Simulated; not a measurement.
# Ge_Sr in SrO (Fm-3m), charge +2

How does the lattice of SrO (Fm-3m) respond to Ge_Sr at charge +2, and which states lie at the filling edge? The model is a cell of 54 host atoms with 1 Sr taken out and 1 Ge put in.

Program: an electronic-structure code. Level of theory: plane-wave PAW DFT, r2SCAN; relaxation and single points of a defect supercell at fixed charge in a uniform background. Results are calculated unless marked as measured.

## Step 1: Starting point

The cell holds 54 atoms: 26 Sr, 27 O and 1 Ge. Its edges and angles: a = 10.947 Å, b = 10.947 Å, c = 10.947 Å, α = 60.0°, β = 60.0°, γ = 60.0°. It derives from SrO (space group Fm-3m). Nearest the centre at fractional (0.500, 0.500, 0.500): Ge27 at 0.00 Å, O30 at 2.58 Å, O34 at 2.58 Å, O46 at 2.58 Å, O36 at 2.58 Å, O52 at 2.58 Å, O48 at 2.58 Å, Sr45 at 3.65 Å. The cell carries charge +2.

Screening for the image-charge correction: ε∞ = 3.86, ε0 = 21.43, computed on the host (DFPT, PBEsol, on the r2SCAN cell), and a cell off the functional's own equilibrium shifts the ionic part.

The cell's shortest repeat is 10.9 Å.

## Step 2: Relaxing the atoms, r2SCAN

Random displacements of about 0.05 Å break the site symmetry at the start, so that the relaxation can reach a distorted minimum if there is one. Forces are taken at one point at (¼, ¼, ¼). The cell holds 2 electrons fewer than the neutral one, with a uniform background that keeps it neutral on the whole.

Contents of qp2.relax/input.yaml:

```yaml
crystal:
  lattice:
    - [0.0, 7.74040792, 7.74040792]
    - [7.74040792, 0.0, 7.74040792]
    - [7.74040792, 7.74040792, 0.0]
  atoms:
    - { symbol: Sr, position: [0.16666667, 0.16666667, 0.16666667] }
    - { symbol: O, position: [0.0, 0.0, 0.0] }
    - { symbol: Sr, position: [0.16666667, 0.16666667, 0.5] }
    - { symbol: O, position: [0.0, 0.0, 0.33333333] }
    - { symbol: Sr, position: [0.16666667, 0.16666667, 0.83333333] }
    - { symbol: O, position: [0.0, 0.0, 0.66666667] }
    - { symbol: Sr, position: [0.16666667, 0.5, 0.16666667] }
    - { symbol: O, position: [0.0, 0.33333333, 0.0] }
    - { symbol: Sr, position: [0.16666667, 0.5, 0.5] }
    - { symbol: O, position: [0.0, 0.33333333, 0.33333333] }
    - { symbol: Sr, position: [0.16666667, 0.5, 0.83333333] }
    - { symbol: O, position: [0.0, 0.33333333, 0.66666667] }
    - { symbol: Sr, position: [0.16666667, 0.83333333, 0.16666667] }
    - { symbol: O, position: [0.0, 0.66666667, 0.0] }
    - { symbol: Sr, position: [0.16666667, 0.83333333, 0.5] }
    - { symbol: O, position: [0.0, 0.66666667, 0.33333333] }
    - { symbol: Sr, position: [0.16666667, 0.83333333, 0.83333333] }
    - { symbol: O, position: [0.0, 0.66666667, 0.66666667] }
    - { symbol: Sr, position: [0.5, 0.16666667, 0.16666667] }
    - { symbol: O, position: [0.33333333, 0.0, 0.0] }
    - { symbol: Sr, position: [0.5, 0.16666667, 0.5] }
    - { symbol: O, position: [0.33333333, 0.0, 0.33333333] }
    - { symbol: Sr, position: [0.5, 0.16666667, 0.83333333] }
    - { symbol: O, position: [0.33333333, 0.0, 0.66666667] }
    - { symbol: Sr, position: [0.5, 0.5, 0.16666667] }
    - { symbol: O, position: [0.33333333, 0.33333333, 0.0] }
    - { symbol: Ge, position: [0.5, 0.5, 0.5] }
    - { symbol: O, position: [0.33333333, 0.33333333, 0.33333333] }
    - { symbol: Sr, position: [0.5, 0.5, 0.83333333] }
    - { symbol: O, position: [0.33333333, 0.33333333, 0.66666667] }
    - { symbol: Sr, position: [0.5, 0.83333333, 0.16666667] }
    - { symbol: O, position: [0.33333333, 0.66666667, 0.0] }
    - { symbol: Sr, position: [0.5, 0.83333333, 0.5] }
    - { symbol: O, position: [0.33333333, 0.66666667, 0.33333333] }
    - { symbol: Sr, position: [0.5, 0.83333333, 0.83333333] }
    - { symbol: O, position: [0.33333333, 0.66666667, 0.66666667] }
    - { symbol: Sr, position: [0.83333333, 0.16666667, 0.16666667] }
    - { symbol: O, position: [0.66666667, 0.0, 0.0] }
    - { symbol: Sr, position: [0.83333333, 0.16666667, 0.5] }
    - { symbol: O, position: [0.66666667, 0.0, 0.33333333] }
    - { symbol: Sr, position: [0.83333333, 0.16666667, 0.83333333] }
    - { symbol: O, position: [0.66666667, 0.0, 0.66666667] }
    - { symbol: Sr, position: [0.83333333, 0.5, 0.16666667] }
    - { symbol: O, position: [0.66666667, 0.33333333, 0.0] }
    - { symbol: Sr, position: [0.83333333, 0.5, 0.5] }
    - { symbol: O, position: [0.66666667, 0.33333333, 0.33333333] }
    - { symbol: Sr, position: [0.83333333, 0.5, 0.83333333] }
    - { symbol: O, position: [0.66666667, 0.33333333, 0.66666667] }
    - { symbol: Sr, position: [0.83333333, 0.83333333, 0.16666667] }
    - { symbol: O, position: [0.66666667, 0.66666667, 0.0] }
    - { symbol: Sr, position: [0.83333333, 0.83333333, 0.5] }
    - { symbol: O, position: [0.66666667, 0.66666667, 0.33333333] }
    - { symbol: Sr, position: [0.83333333, 0.83333333, 0.83333333] }
    - { symbol: O, position: [0.66666667, 0.66666667, 0.66666667] }
  host:
    repeats: [3, 3, 3]
    atoms:
      - { symbol: Sr, position: [0.5, 0.5, 0.5] }
      - { symbol: O, position: [0.0, 0.0, 0.0] }
total_charge: 2
basis:
  ecutwfc: 500
  xc_grid: 2
hamiltonian:
  xc: r2scan
  pseudopotentials: { kind: paw, paw: { folder: soft_1 } }
kpoints:
  mp_grid: { grid: [1, 1, 1], shift: [0.25, 0.25, 0.25] }
scf:
  occupations: { method: fixed }
  max_iter: 80
output:
  forces: true
  charged_corrections:
    epsilon: 3.86
    static_epsilon: 21.43
    defect_position: [0.5, 0.5, 0.5]
relax:
  f_tol: 0.02
  max_steps: 80
  random_displacement: { amplitude: 0.05, seed: 7076 }
checkpoint:
  write: "../qp2.relax.run"
  compress: false
  write_wavefunctions: true
  write_every: 100000
```

Launch:

```bash
dft run input.yaml --threads 8 --pin off --max-ram 15073MiB --backend cpu --events-out ev --progress --plain --runs-dir out
```

Numbers of over 12 decimals in the logs are rounded to 6 here.

The log of the run:

```text
[... repeated set-up lines and file paths are left out, and long positions are rounded to six places ...]
Engine: dft, aarch64-unknown-linux-gnu
Pseudopotentials: kind: paw
Pseudopotential: Sr, paw, valence charge 10, recommended cutoff 500 eV (meta_gga), soft_1/Sr.paw
Pseudopotential: O, paw, valence charge 6, recommended cutoff 500 eV (meta_gga), soft_1/O.paw
Pseudopotential: Ge, paw, valence charge 14, recommended cutoff 500 eV (meta_gga), soft_1/Ge.paw
Functional definition: r2SCAN
  parameter k0 = 0.174
  parameter k1 = 0.065
  parameter a1 = 4.9479
  exchange = r2scan_x(k0 = k0, k1 = k1, a1 = a1)
  correlation = r2scan_c
Crystal: 54 atoms, lattice volume = 927.516 Å³
Basis set: ecut = 500 eV, 23505 PW (Γ), exchange–correlation on 160×160×160 points (8 copies of the dense FFT grid, shifted against one another)
Bands: 271, of which v1, the nominal top of the filled ones, is band 217 counted from 1 (216 counted from 0)
Symmetry: 1 space group operations
k-points: 1
Non-local potential: Sr, projectors of the file, l = 0: 3, l = 1: 2, l = 2: 2
Non-local potential: O, projectors of the file, l = 0: 2, l = 1: 2, l = 2: 1
Non-local potential: Ge, projectors of the file, l = 0: 2, l = 1: 2, l = 2: 3, l = 3: 1
PAW form: soft (Blöchl's): semilocal exchange-correlation on the pseudo side does not see the compensation charge
PAW frozen core: Sr, regenerated for the run's functional (the file was generated under x = pbe(κ = 0.804, μ = 0.219515), c = pbe(β = 0.066725))
PAW frozen core: O, regenerated for the run's functional (the file was generated under x = pbe(κ = 0.804, μ = 0.219515), c = pbe(β = 0.066725))
PAW frozen core: Ge, regenerated for the run's functional (the file was generated under x = pbe(κ = 0.804, μ = 0.219515), c = pbe(β = 0.066725))
PAW one-centre angular grid: Sr, 302 points (default); XC on 160 Gauss nodes
PAW one-centre angular grid: O, 302 points (default); XC on 160 Gauss nodes
PAW one-centre angular grid: Ge, 590 points (default); XC on 160 Gauss nodes
Initial density: superposition of atomic densities (chi_scale 0.1, normalization cell, long waves kept (reshape's long-wave potential 0.25 eV rms))
Initial wavefunctions: pseudopotential atomic-orbital guess
Functional: x = r2scan, c = r2scan; τ floored in thin density (d = 2e-4 eV/Å³)
SCF iter   1: F=—  HF=-112196.713511 eV  |F-HF|=—  |Δ(HF+E_count)|=         —  Δρ=7.21e-2  dr2=6.27e1  dr2_τ=2.11e0  ethr=3.10e-3  ⟨swp⟩=8.0  Hψ=1502  notcnv=0  defer=52
preconditioner: auto → Resta (q_TF=auto, 2.404 Å⁻¹)  ε∞=3.1  [insulator: Δε(μ)=1.319 eV  Ē_g=16.253 eV  n_scr=228 (ndim 8)  ℏωp=23.8 eV  f_vac=0.000  ε∞_Penn≈3.1]
SCF iter   2: F=—  HF=-112188.545405 eV  |F-HF|=—  |Δ(HF+E_count)|=    8.17e0  Δρ=3.09e-2  dr2=1.32e1  dr2_τ=1.08e0  ethr=3.10e-3  ⟨swp⟩=7.0  Hψ=605  notcnv=0  defer=52
SCF iter   3: F=—  HF=-112187.849749 eV  |F-HF|=—  |Δ(HF+E_count)|=   6.96e-1  Δρ=2.47e-2  dr2=7.58e0  dr2_τ=3.73e-1  ethr=3.03e-3  ⟨swp⟩=5.0  Hψ=490  notcnv=0  defer=51
SCF iter   4: F=—  HF=-112189.946235 eV  |F-HF|=—  |Δ(HF+E_count)|=    2.10e0  Δρ=2.82e-2  dr2=9.09e0  dr2_τ=6.65e-1  ethr=1.75e-3  ⟨swp⟩=5.0  Hψ=507  notcnv=0  defer=51
SCF iter   5: F=—  HF=-112188.462890 eV  |F-HF|=—  |Δ(HF+E_count)|=    1.48e0  Δρ=1.16e-2  dr2=2.03e0  dr2_τ=4.32e-2  ethr=1.75e-3  ⟨swp⟩=4.0  Hψ=376  notcnv=0  defer=52
SCF iter   6: F=—  HF=-112188.371483 eV  |F-HF|=—  |Δ(HF+E_count)|=   9.14e-2  Δρ=1.59e-2  dr2=3.74e0  dr2_τ=9.61e-2  ethr=4.68e-4  ⟨swp⟩=4.0  Hψ=362  notcnv=0  defer=52
SCF iter   7: F=—  HF=-112188.445339 eV  |F-HF|=—  |Δ(HF+E_count)|=   7.39e-2  Δρ=2.47e-2  dr2=8.69e0  dr2_τ=2.87e-1  ethr=4.68e-4  ⟨swp⟩=3.0  Hψ=304  notcnv=0  defer=52  recentre
SCF iter   8: F=—  HF=-112188.303664 eV  |F-HF|=—  |Δ(HF+E_count)|=   1.42e-1  Δρ=7.65e-3  dr2=9.06e-1  dr2_τ=4.24e-2  ethr=4.68e-4  ⟨swp⟩=2.0  Hψ=355  notcnv=0  defer=52
SCF iter   9: F=—  HF=-112188.261566 eV  |F-HF|=—  |Δ(HF+E_count)|=   4.21e-2  Δρ=6.42e-3  dr2=6.81e-1  dr2_τ=9.18e-3  ethr=2.09e-4  ⟨swp⟩=2.0  Hψ=228  notcnv=0  defer=52
SCF iter  10: F=—  HF=-112188.219407 eV  |F-HF|=—  |Δ(HF+E_count)|=   4.22e-2  Δρ=4.97e-3  dr2=4.17e-1  dr2_τ=6.93e-3  ethr=1.57e-4  ⟨swp⟩=2.0  Hψ=227  notcnv=0  defer=52
SCF iter  11: F=—  HF=-112188.198591 eV  |F-HF|=—  |Δ(HF+E_count)|=   2.08e-2  Δρ=4.32e-3  dr2=2.57e-1  dr2_τ=7.42e-3  ethr=9.60e-5  ⟨swp⟩=1.0  Hψ=226  notcnv=0  defer=51
SCF iter  12: F=—  HF=-112188.196943 eV  |F-HF|=—  |Δ(HF+E_count)|=   1.65e-3  Δρ=2.91e-3  dr2=1.35e-1  dr2_τ=6.31e-3  ethr=5.92e-5  ⟨swp⟩=1.0  Hψ=226  notcnv=0  defer=51
SCF iter  13: F=—  HF=-112188.192833 eV  |F-HF|=—  |Δ(HF+E_count)|=   4.11e-3  Δρ=1.13e-3  dr2=1.22e-2  dr2_τ=1.00e-3  ethr=3.10e-5  ⟨swp⟩=2.0  Hψ=292  notcnv=0  defer=52
SCF iter  14: F=—  HF=-112188.210714 eV  |F-HF|=—  |Δ(HF+E_count)|=   1.79e-2  Δρ=1.53e-2  dr2=3.44e0  dr2_τ=8.80e-2  ethr=2.82e-6  ⟨swp⟩=3.0  Hψ=293  notcnv=0  defer=52
SCF iter  15: F=—  HF=-112188.193058 eV  |F-HF|=—  |Δ(HF+E_count)|=   1.77e-2  Δρ=5.07e-3  dr2=4.27e-1  dr2_τ=1.04e-2  ethr=2.82e-6  ⟨swp⟩=2.0  Hψ=309  notcnv=0  defer=52
SCF iter  16: F=—  HF=-112188.192760 eV  |F-HF|=—  |Δ(HF+E_count)|=   2.99e-4  Δρ=1.74e-3  dr2=5.12e-2  dr2_τ=4.29e-3  ethr=2.82e-6  ⟨swp⟩=2.0  Hψ=309  notcnv=0  defer=52
SCF iter  17: F=—  HF=-112188.192547 eV  |F-HF|=—  |Δ(HF+E_count)|=   2.13e-4  Δρ=1.35e-3  dr2=2.91e-2  dr2_τ=2.35e-4  ethr=2.82e-6  ⟨swp⟩=2.0  Hψ=309  notcnv=0  defer=52
SCF iter  18: F=—  HF=-112188.192359 eV  |F-HF|=—  |Δ(HF+E_count)|=   1.88e-4  Δρ=1.11e-3  dr2=1.91e-2  dr2_τ=2.73e-4  ethr=2.82e-6  ⟨swp⟩=1.0  Hψ=226  notcnv=0  defer=51
SCF iter  19: F=—  HF=-112188.192185 eV  |F-HF|=—  |Δ(HF+E_count)|=   1.75e-4  Δρ=5.80e-4  dr2=2.28e-3  dr2_τ=5.17e-5  ethr=2.82e-6  ⟨swp⟩=1.0  Hψ=226  notcnv=0  defer=51
SCF iter  20: F=—  HF=-112188.193840 eV  |F-HF|=—  |Δ(HF+E_count)|=   1.66e-3  Δρ=6.74e-4  dr2=5.44e-3  dr2_τ=1.44e-4  ethr=5.26e-7  ⟨swp⟩=1.0  Hψ=271  notcnv=0  defer=51  recentre
SCF iter  21: F=—  HF=-112188.193738 eV  |F-HF|=—  |Δ(HF+E_count)|=   1.02e-4  Δρ=4.99e-4  dr2=2.92e-3  dr2_τ=7.44e-5  ethr=5.26e-7  ⟨swp⟩=1.0  Hψ=226  notcnv=0  defer=51
SCF iter  22: F=—  HF=-112188.193715 eV  |F-HF|=—  |Δ(HF+E_count)|=   2.31e-5  Δρ=4.12e-4  dr2=1.08e-3  dr2_τ=2.96e-5  ethr=5.26e-7  ⟨swp⟩=1.0  Hψ=226  notcnv=0  defer=51
SCF iter  23: F=—  HF=-112188.193716 eV  |F-HF|=—  |Δ(HF+E_count)|=   1.54e-6  Δρ=1.13e-3  dr2=1.84e-2  dr2_τ=4.80e-4  ethr=2.48e-7  ⟨swp⟩=1.0  Hψ=226  notcnv=0  defer=51  recentre
SCF iter  24: F=—  HF=-112188.193594 eV  |F-HF|=—  |Δ(HF+E_count)|=   1.23e-4  Δρ=4.64e-4  dr2=3.27e-3  dr2_τ=8.51e-5  ethr=2.48e-7  ⟨swp⟩=1.0  Hψ=226  notcnv=0  defer=51
[...]
relax step   2: F+E_penalty+E_count = -112189.65886723 eV  Δ(F+E_penalty+E_count) = -1.465e0 eV  max|allowed force component| = 1.509e0 eV/Å  Δτ_max = 0.1950 Å  (8 SCF iters, dr2 threshold 8.78e-5 eV, accepted)
relax step   3: F+E_penalty+E_count = -112191.01954431 eV  Δ(F+E_penalty+E_count) = -1.361e0 eV  max|allowed force component| = 1.272e0 eV/Å  Δτ_max = 0.1950 Å  (8 SCF iters, dr2 threshold 1.00e-4 eV, accepted)
relax step   4: F+E_penalty+E_count = -112192.00544774 eV  Δ(F+E_penalty+E_count) = -9.859e-1 eV  max|allowed force component| = 3.812e-1 eV/Å  Δτ_max = 0.1950 Å  (7 SCF iters, dr2 threshold 1.00e-4 eV, accepted)
relax step   5: F+E_penalty+E_count = -112192.12279965 eV  Δ(F+E_penalty+E_count) = -1.174e-1 eV  max|allowed force component| = 3.524e-1 eV/Å  Δτ_max = 0.0580 Å  (6 SCF iters, dr2 threshold 1.31e-5 eV, accepted)
relax step   6: F+E_penalty+E_count = -112192.13686936 eV  Δ(F+E_penalty+E_count) = -1.407e-2 eV  max|allowed force component| = 1.175e-1 eV/Å  Δτ_max = 0.0528 Å  (6 SCF iters, dr2 threshold 1.12e-5 eV, accepted)
relax step   7: F+E_penalty+E_count = -112192.14375339 eV  Δ(F+E_penalty+E_count) = -6.884e-3 eV  max|allowed force component| = 2.685e-2 eV/Å  Δτ_max = 0.0360 Å  (7 SCF iters, dr2 threshold 1.54e-6 eV, accepted)
SCF iter   1: F=—  HF=-112192.139344 eV  |F-HF|=—  |Δ(HF+E_count)|=         —  Δρ=6.66e-4  dr2=2.57e-3  dr2_τ=2.81e-2  ethr=6.07e-6  ⟨swp⟩=6.0  Hψ=652  notcnv=0  defer=51
SCF iter   2: F=—  HF=-112192.142583 eV  |F-HF|=—  |Δ(HF+E_count)|=   3.24e-3  Δρ=3.46e-4  dr2=7.49e-4  dr2_τ=6.56e-5  ethr=5.92e-7  ⟨swp⟩=2.0  Hψ=510  notcnv=0  defer=51
SCF iter   3: F=—  HF=-112192.142550 eV  |F-HF|=—  |Δ(HF+E_count)|=   3.26e-5  Δρ=1.82e-4  dr2=2.64e-4  dr2_τ=3.31e-5  ethr=1.73e-7  ⟨swp⟩=2.0  Hψ=405  notcnv=0  defer=51
SCF iter   4: F=—  HF=-112192.142507 eV  |F-HF|=—  |Δ(HF+E_count)|=   4.31e-5  Δρ=4.24e-5  dr2=1.31e-5  dr2_τ=1.69e-6  ethr=6.08e-8  ⟨swp⟩=2.0  Hψ=407  notcnv=0  defer=50
SCF iter   5: F=—  HF=-112192.144255 eV  |F-HF|=—  |Δ(HF+E_count)|=   1.75e-3  Δρ=1.43e-5  dr2=1.63e-6  dr2_τ=1.77e-7  ethr=3.03e-9  ⟨swp⟩=2.0  Hψ=433  notcnv=0  defer=50
SCF iter   6: F=—  HF=-112192.144256 eV  |F-HF|=—  |Δ(HF+E_count)|=   8.59e-7  Δρ=5.70e-6  dr2=2.10e-7  dr2_τ=2.37e-8  ethr=3.76e-10  ⟨swp⟩=3.0  Hψ=434  notcnv=0  defer=50
SCF iter   7: F=-112192.144256 eV  HF=-112192.144256 eV  |F-HF|=6.69e-8  |Δ(HF+E_count)|=   3.57e-8  Δρ=3.67e-6  dr2=9.66e-8  dr2_τ=1.13e-8  ethr=2.30e-11  ⟨swp⟩=5.0  Hψ=974  notcnv=0
SCF 8 converged in 7 iterations: F = -112192.144256 eV  dr2 = 9.66e-8
relax step   8: F+E_penalty+E_count = -112192.14425610 eV  Δ(F+E_penalty+E_count) = -5.027e-4 eV  max|allowed force component| = 2.714e-3 eV/Å  Δτ_max = 0.0180 Å  (7 SCF iters, accepted)
NSCF: frozen V_eff on 1 k-points
the band table was solved once a step of the walk had ended and its energy, with any forces and stress, was formed, with the checks that follow a solve (1468 applications of the Hamiltonian). They found nothing against the state; [...]
iter 1 solved again at ethr=2.23e-11 eV; its pass at ethr=3.10e-3 eV (dr2=9.69e-8 eV) is discarded
SCF iter   1: F=—  HF=-112192.144256 eV  |F-HF|=—  |Δ(HF+E_count)|=         —  Δρ=3.67e-6  dr2=9.66e-8  dr2_τ=1.13e-8  ethr=2.23e-11  ⟨swp⟩=1.0  Hψ=753  notcnv=0
SCF iter   2: F=-112192.144256 eV  HF=-112192.144256 eV  |F-HF|=1.88e-9  |Δ(HF+E_count)|=   1.32e-8  Δρ=1.19e-6  dr2=9.54e-9  dr2_τ=3.47e-9  ethr=2.23e-11  ⟨swp⟩=4.0  Hψ=759  notcnv=0
SCF 9 converged in 2 iterations: F = -112192.144256 eV  dr2 = 9.54e-9
NSCF: frozen V_eff on 1 k-points
the band table was solved once a step of the walk had ended and its energy, with any forces and stress, was formed, with the checks that follow a solve (973 applications of the Hamiltonian). They found nothing against the state; [...]
SCF converged after 2 iterations
Free energy (F): -112192.144256 eV
Harris-Foulkes:  -112192.144256 eV  (|F-HF|=1.88e-9)
Internal energy: -112192.144256 eV  (E = F + TS)
E sigma→0 (E₀):  -112192.144256 eV
Fermi energy:    7.445601 eV
--- Per-component energies (eV) ---
  E_band       = -2051.546347
  E_kinetic    = 10761.215589
  E_local      = -26652.216983  (includes V_loc(G=0)·N_el)
  E_nonlocal   = 7659.432196
  E_hartree    = 7858.076097
  E_xc         = -6301.039618
  E_vxc        = -7306.202377  (∫ρ·V_xc dr)
  E_paw        = -76981.251561  (= ΣΔE_a)
  E_vpaw       = -2650.409529  (= ΣTr[D̂ρ^β])
  E_aug_tail   = 0.007259  (compensation charges beyond the density's cutoff)
  E_vtau       = 420.476332  (kinetic-family band-sum trace: ∫τ·v_τ [+ j·A + Jᵃ·Aᵃ] dr)
  E_ewald      = -28530.622123
  E_core_change = -5.745112  (= ΣΔE_core)
  E_smearing   = -0.000000  (= −TS)
  E_closure    = -0.000000  (closes the sum)
  E_deformation_potential = 36.689011  (in the stress; not in F)
  Σ components = -112192.144256   (vs F -112192.144256, Δ=0.00e0)
--- Forces (eV/Å), atoms counted from 1 ---
  atom   1  Sr     0.00019873    -0.00020732     0.00041065
  atom   2  O     -0.00002545    -0.00058043     0.00039030
  [... 6 atoms left out ...]
  atom   9  Sr     0.00023793    -0.00069332    -0.00045816
  [... 1 atom left out ...]
  atom  11  Sr     0.00060826    -0.00052713    -0.00051352
  [... 3 atoms left out ...]
  atom  15  Sr     0.00034988    -0.00082161     0.00019693
  [... 11 atoms left out ...]
  atom  27  Ge     0.00045854    -0.00080926     0.00083953
  [... 2 atoms left out ...]
  atom  30  O      0.00027961     0.00034473    -0.00052672
  [... 3 atoms left out ...]
  atom  34  O     -0.00014564     0.00196922     0.00050542
  [... 1 atom left out ...]
  atom  36  O      0.00111793     0.00047899    -0.00005259
  [... 9 atoms left out ...]
  atom  46  O     -0.00052868    -0.00018737     0.00062283
  [... 1 atom left out ...]
  atom  48  O      0.00029553    -0.00049992    -0.00018600
  [... 3 atoms left out ...]
  atom  52  O     -0.00005163    -0.00046400     0.00044760
  [... 2 atoms left out ...]
  max |Σ_I F_I| component: 4.22e-3 eV/Å
--- Charged-cell corrections in eV (Makov–Payne, q = +2.000 e, ε = 21.430) ---
  F (periodic)     = -112192.144256  (uncorrected; the corrections below are reported, never added to it)
  E_corr1          = +0.398008  (monopole, q²α_M/2εL)
  F Makov-Payne    = -112191.746248  (F + E_corr1; no measured alignment; for a localised charge, not one spread in a band: unchecked)
  no potential alignment in this run, which stands beside a crystal: run the host's input off dft write-host-input, and read the two finished runs by dft place-levels (neither reads a slab, a wire or a sheet, whose cell leaves a vacuum)
--- Band table (eV) ---
  k-point 0: bands = ["-26.2599", "-26.2061", "-26.2051", "-26.2041", [... 263 left out ...] "15.3625", "15.6633", "15.6664", "15.7850"]
--- Relaxed structure (8 steps of the walk, 8 accepted, 0 SCFs on fresh bases) ---
  F+E_penalty+E_count = -112192.14425610 eV   max|allowed force component| = 2.714e-3 eV/Å
  atoms:
    - { symbol: Sr, position: [0.167181, 0.167023, 0.167064] }
    - { symbol: O, position: [-4.9537072080766334e-5, -0.000217, -0.000154] }
    [... 6 atoms left out ...]
    - { symbol: Sr, position: [0.170671, 0.499773, 0.499775] }
    [... 1 atom left out ...]
    - { symbol: Sr, position: [0.170587, 0.499782, 0.829189] }
    [... 3 atoms left out ...]
    - { symbol: Sr, position: [0.170618, 0.829122, 0.499807] }
    [... 11 atoms left out ...]
    - { symbol: Ge, position: [0.499948, 0.499778, 0.499827] }
    [... 2 atoms left out ...]
    - { symbol: O, position: [0.367873, 0.367719, 0.631923] }
    [... 3 atoms left out ...]
    - { symbol: O, position: [0.367496, 0.632271, 0.367377] }
    [... 1 atom left out ...]
    - { symbol: O, position: [0.367827, 0.631862, 0.631876] }
    [... 9 atoms left out ...]
    - { symbol: O, position: [0.632064, 0.367695, 0.367736] }
    [... 1 atom left out ...]
    - { symbol: O, position: [0.632339, 0.367349, 0.632209] }
    [... 3 atoms left out ...]
    - { symbol: O, position: [0.632006, 0.631848, 0.367712] }
    [... 2 atoms left out ...]
```

Run time: 99 s. Hardware: 8 threads of Arm Neoverse V2, shared host; peak memory 2.4 GiB.

The steps of the relaxation:

```
step  energy less that of the first step (eV)  largest force component (eV/Å)
   1                                   0.0000                          1.1855
   2                                  -1.4653                          1.5092
   3                                  -2.8260                          1.2719
   4                                  -3.8119                          0.3812
   5                                  -3.9293                          0.3524
   6                                  -3.9433                          0.1175
   7                                  -3.9502                          0.0269
   8                                  -3.9507                          0.0027
```

The atoms that moved most (Å, from the sites as typed, ahead of the random displacement, the mean shift of all atoms taken out):

```
atom      dx      dy      dz  length
 O52   0.000   0.000  -0.536   0.536
 O36  -0.536   0.000   0.000   0.536
 O30   0.000   0.000   0.536   0.536
 O46   0.535   0.000   0.000   0.535
 O48   0.000  -0.531   0.000   0.531
 O34   0.000   0.530   0.000   0.530
Sr49  -0.001  -0.001   0.046   0.046
 Sr5   0.001   0.001  -0.045   0.045
```

The largest force component ends at 0.0027 eV/Å, within the tolerance of 0.02 eV/Å. The energy fell by 3.95 eV, counted from the randomly displaced start.

Neighbours of Ge27 at the end:

```
atom  distance (Å)
 O52         2.044
 O36         2.044
 O30         2.045
 O46         2.045
 O48         2.049
 O34         2.050
Sr29         3.605
Sr25         3.605
Sr45         3.605
 Sr9         3.605
Sr39         3.605
Sr21         3.605
Sr23         3.605
Sr15         3.605
Sr33         3.605
Sr31         3.605
```

Among the atoms that came to bonding distance: O30–Ge27 2.04 Å (from 2.58); O34–Ge27 2.05 Å (from 2.58); O36–Ge27 2.04 Å (from 2.58).

[end of part 1 of 2]

[Logs are printed without paths, hosts, clocks, repeated set-up lines and the standing remarks that a program may print on its own settings, such as how far it seeks lower states.]

[Hosts, paths, dates, database ids (printed as entryN), source tags and the programs' standing remarks are cut or masked in the printed files.]

[A defect's name tells the site on which it was built; relaxed atoms can leave that site.]

[For some hosts the program warned that the k-mesh of the response run may be too coarse for force constants and the static dielectric constant; such warnings are not shown here.]
